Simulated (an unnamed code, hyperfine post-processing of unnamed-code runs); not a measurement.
# Li2CoP2O7: paramagnetic NMR shifts, part 2 of 2

Aim: the shifts that the unpaired electrons of Co give to the NMR lines of 7Li, 31P and 17O in Li2CoP2O7 at 298 K.

DFT, PBEsol+U, plane-wave PAW, default files, collinear spin, scalar-relativistic.

So far. Step 2 (All moments parallel): Spin density in the ac plane of the conventional cell at fractional y = 0.148, with atoms of P and O and Li within 0.2 Å of it.

### 3. One ion reversed at a time

Above the ordering point the moments are not free: their couplings set the Weiss constant, which scales every shift. Reversing one ion measures these couplings, and shows at once how much of each shift that ion sends.

input.yaml

```yaml
crystal:
  lattice:
    - [7.250621, -2.802047, 0.0]
    - [7.250621, 2.802047, 0.0]
    - [-3.669063, 0.0, 7.001302]
  atoms:
    - { symbol: Co, position: [0.0, 0.0, 0.0], spin: -2.5 }
    - { symbol: Co, position: [0.0, 0.0, 0.5], spin: 2.5 }
    - { symbol: P, position: [0.7585491966, 0.4631581305, 0.8660374192] }
    - { symbol: P, position: [0.4631581305, 0.7585491966, 0.3660374192] }
    - { symbol: P, position: [0.5368418695, 0.2414508034, 0.6339625808] }
    - { symbol: P, position: [0.2414508034, 0.5368418695, 0.1339625808] }
    - { symbol: O, position: [0.5106084052, 0.4893915948, 0.75] }
    - { symbol: O, position: [0.4893915948, 0.5106084052, 0.25] }
    - { symbol: O, position: [0.954257742, 0.2754325836, 0.7287891656] }
    - { symbol: O, position: [0.6509886892, 0.7357705025, 0.9252419295] }
    - { symbol: O, position: [0.3400326915, 0.8758433664, 0.5389630027] }
    - { symbol: O, position: [0.2754325836, 0.954257742, 0.2287891656] }
    - { symbol: O, position: [0.7357705025, 0.6509886892, 0.4252419295] }
    - { symbol: O, position: [0.8758433664, 0.3400326915, 0.0389630027] }
    - { symbol: O, position: [0.1241566336, 0.6599673085, 0.9610369973] }
    - { symbol: O, position: [0.2642294975, 0.3490113108, 0.5747580705] }
    - { symbol: O, position: [0.7245674164, 0.045742258, 0.7712108344] }
    - { symbol: O, position: [0.6599673085, 0.1241566336, 0.4610369973] }
    - { symbol: O, position: [0.3490113108, 0.2642294975, 0.0747580705] }
    - { symbol: O, position: [0.045742258, 0.7245674164, 0.2712108344] }
    - { symbol: Li, position: [0.3568843813, 0.0559767108, 0.8148490001] }
    - { symbol: Li, position: [0.9440232892, 0.6431156187, 0.6851509999] }
    - { symbol: Li, position: [0.0559767108, 0.3568843813, 0.3148490001] }
    - { symbol: Li, position: [0.6431156187, 0.9440232892, 0.1851509999] }
magnetization:
  spin_polarized: true
kpoints:
  mp_grid: { grid: [5, 5, 3] }
scf:
  lower_state_search: "off"
  occupations: { method: fermi_dirac, width: 0.02 }
hamiltonian:
  xc: pbesol
  hubbard: [{ species: Co, l: d, u_eff: 3.3 }]
output:
  efg:
    contact_densities: true
    quadrupole_moments_barn: { Co: 0.42, O: -0.02558, Li: -0.0401 }
  forces: false
```

Run with:

```console
$ dft run input.yaml --threads 4 --pin off --max-ram 16384MiB --backend cpu --events-out ev --progress --plain --runs-dir out
```

Output:

```text
[a pick of lines, long numbers rounded; other set-up, energy and force rows are left out]
[...]
atom   1  Co V_zz =   +10.592372   η = 0.2781   by run symmetry: allowed   C_q = +107.5714 MHz
[...]
atom   2  Co V_zz =   +10.588748   η = 0.2781   by run symmetry: allowed   C_q = +107.5346 MHz
[...]
atom   3  P  V_zz =    +5.170570   η = 0.5935   by run symmetry: allowed
[...]
atom   4  P  V_zz =    +5.170552   η = 0.5935   by run symmetry: allowed
[...]
atom   5  P  V_zz =    +5.170552   η = 0.5935   by run symmetry: allowed
[...]
atom   6  P  V_zz =    +5.170570   η = 0.5935   by run symmetry: allowed
[...]
atom   7  O  V_zz =   +11.919670   η = 0.6761   by run symmetry: allowed   C_q = -7.3726 MHz
[...]
atom   8  O  V_zz =   +11.919670   η = 0.6761   by run symmetry: allowed   C_q = -7.3726 MHz
[...]
atom   9  O  V_zz =    +8.868556   η = 0.3149   by run symmetry: allowed   C_q = -5.4854 MHz
[...]
atom  15  O  V_zz =    +8.525002   η = 0.5111   by run symmetry: allowed   C_q = -5.2729 MHz
[...]
atom  16  O  V_zz =    +8.351330   η = 0.0659   by run symmetry: allowed   C_q = -5.1655 MHz
[...]
atom  17  O  V_zz =    +8.868538   η = 0.3149   by run symmetry: allowed   C_q = -5.4854 MHz
[...]
atom  18  O  V_zz =    +8.524990   η = 0.5112   by run symmetry: allowed   C_q = -5.2729 MHz
[...]
atom  19  O  V_zz =    +8.351331   η = 0.0659   by run symmetry: allowed   C_q = -5.1655 MHz
[...]
atom  20  O  V_zz =    +8.868556   η = 0.3149   by run symmetry: allowed   C_q = -5.4854 MHz
[...]
atom  21  Li V_zz =    +0.239309   η = 0.3683   by run symmetry: allowed   C_q = -0.2320 MHz
[...]
atom  22  Li V_zz =    +0.239309   η = 0.3683   by run symmetry: allowed   C_q = -0.2320 MHz
[...]
atom  23  Li V_zz =    +0.239309   η = 0.3683   by run symmetry: allowed   C_q = -0.2320 MHz
[...]
atom  24  Li V_zz =    +0.239309   η = 0.3683   by run symmetry: allowed   C_q = -0.2320 MHz
[...]
--- Band table (eV; the first three rows and the last of 76) ---
[...]
Occupation matrices written to <dir>
```

Elapsed: 8.5 min, on 4 threads of Arm Neoverse V1, shared host; peak memory 5.6 GiB.

The parallel state has -21821.8585 eV at zero smearing. Each flip reverses one ion with all its periodic images. It gives an energy and, by half the change of the contact field, the share of that set of ions in each shift at 298 K (ppm; atoms of one site can get unlike shares):

```tsv
atom reversed	energy (eV)	change (meV)	Li	P	O(1)	O(2)	O(3)	O(4)
Co1	-21821.8627	-4.2	14 / 20	136 / 1580	26	-36 / 16900	568 / 619	127 / 11200
```

In mean-field theory Θ = ΔE (S + 1) / (6 S k_B): Θ = -14 K. Couplings between an ion and its own images are missing, but in this cell they lie beyond the nearest magnetic neighbours. Θ = 0 is used for the shifts.

### 4. Other levels of theory

Spin transfer to the ligands hangs on how far the functional delocalises the open shell, so other levels show how much the fields depend on it.

Contact fields (T) with all moments parallel; times on 4 threads of Arm Neoverse V1, shared host.

```tsv
level	moment (μB)	time	Li	P	O(1)	O(2)	O(3)	O(4)
PBEsol +U Co 3.3 eV	6.00	5.9 min	0.00900	0.457	0.0138	4.50	0.316	3.01
LDA +U Co 5 eV	6.00	3.2 min	0.00612	0.352	-0.00878	4.20	0.282	2.77
PBEsol +U Co 5 eV	6.00	6.5 min	0.00708	0.483	0.0437	4.18	0.288	2.80
```

### 5. From fields to shifts

The shift is δ = B · g μB (S + 1) / (3 k_B (T − Θ)) with g = 2; at 298 K and Θ = 0 K one tesla gives 3757 ppm. The anisotropy is a sum over point dipoles on the Co ions, scaled alike; on atoms bound to Co, spin in their own p shell adds an anisotropy that this leaves out.

```tsv
site	nucleus	δ_iso (ppm)	with the calculated Θ	reduced anisotropy (ppm)	asymmetry
Li	7Li	34	32	854	0.27
P	31P	1720	1640	-519	0.92
O(1)	17O	52	49	-950	0.91
O(2)	17O	16900	16200	2290	0.27
O(3)	17O	1190	1140	311	0.41
O(4)	17O	11300	10800	2700	0.10
```

The reduced anisotropy is δ_zz − δ_iso, with zz the principal value farthest from δ_iso. The Weiss constant adds its own doubt: exchange couplings from semilocal functionals with a U can miss even their sign, and a Θ lower by 100 K would lower every shift by 25 %.

7Li MAS at 4.7 T (77.8 MHz), 20 kHz, 298 K; contact and dipolar shift alone, no orbital or quadrupolar part; lines under 1.5 % of the strongest are left out. Lines of the NMR spectrum (strongest = 100):

```tsv
position (ppm)	label	intensity
-737.6	Li -3	4.3
-480.5	Li -2	27
-223.3	Li -1	100
33.8	Li centre	64
291.0	Li +1	34
548.1	Li +2	40
805.3	Li +3	12
1062.4	Li +4	3.8
```

31P MAS at 4.7 T (81.1 MHz), 20 kHz, 298 K; contact and dipolar shift alone, no orbital or quadrupolar part; lines under 1.5 % of the strongest are left out. Lines of the NMR spectrum (strongest = 100):

```tsv
position (ppm)	label	intensity
976.2	P -3	2.7
1222.9	P -2	14
1469.5	P -1	47
1716.2	P centre	100
1962.9	P +1	51
2209.5	P +2	12
2456.2	P +3	2.4
```

### 6. Outcome

| Item | Value |
| --- | --- |
| spin of Co | 1.50 |
| Weiss constant, mean field (rough, not used) | -14 K |
| 7Li contact shift at 298 K, Θ = 0 K | 34 ppm |
| 31P contact shift at 298 K, Θ = 0 K | 1720 ppm |
| 17O contact shift at 298 K, Θ = 0 K | 52, 16900, 1190, 11300 ppm |

In words: At 298 K the Co moments shift 7Li on Li by 34 ppm, 31P on P by 1720 ppm, 17O on O(1) by 52 ppm, 17O on O(2) by 16900 ppm, 17O on O(3) by 1190 ppm and 17O on O(4) by 11300 ppm, scaled with a pure Curie law. No measured Weiss constant is at hand, and the one from single flips is too rough to scale with, so the shifts are given for a pure Curie law; each 30 K of Θ would move them by about 10 %. The calculated Θ of -14 K would multiply them by 0.96. Over the levels shown that keep the moment, the field at Li runs from 0.00612 T (LDA +U Co 5 eV) to 0.00900 T (PBEsol +U Co 3.3 eV); among the sites in the table it changes sign at O(1). On O(1) the levels differ even in sign, so neither size nor sign of that shift is settled. 1 further run of this session (trial settings, or flips that did not finish) is not shown. All this holds only well above the ordering temperature and the strongest exchange, neither of which is computed. The orbital (chemical) shift and the pseudocontact shift from g anisotropy are not included. The moment is taken as spin only; Co in this state can carry an orbital part, which raises the real effective moment. For anions bound to the magnetic ion the point-dipole anisotropy lacks the spin in their own p orbitals, and their lines are broad and relax fast. On O(1) and O(3) total and valence fields differ by over a quarter of the total (by up to 1.3 times the total); that core part hangs on the functional and on the program's treatment of the cores, and where it exceeds the total neither size nor sign of the shift is settled. The dipole sum is for a spherical crystallite; bulk susceptibility, which broadens real lines, and quadrupolar couplings are left out.

[Logs are printed without paths, hosts, clocks, repeated set-up lines and the standing remarks that a program may print on its own settings, such as how far it seeks lower states.]

[Hosts, paths, dates, database ids (printed as entryN), source tags and the programs' standing remarks are cut or masked in the printed files.]
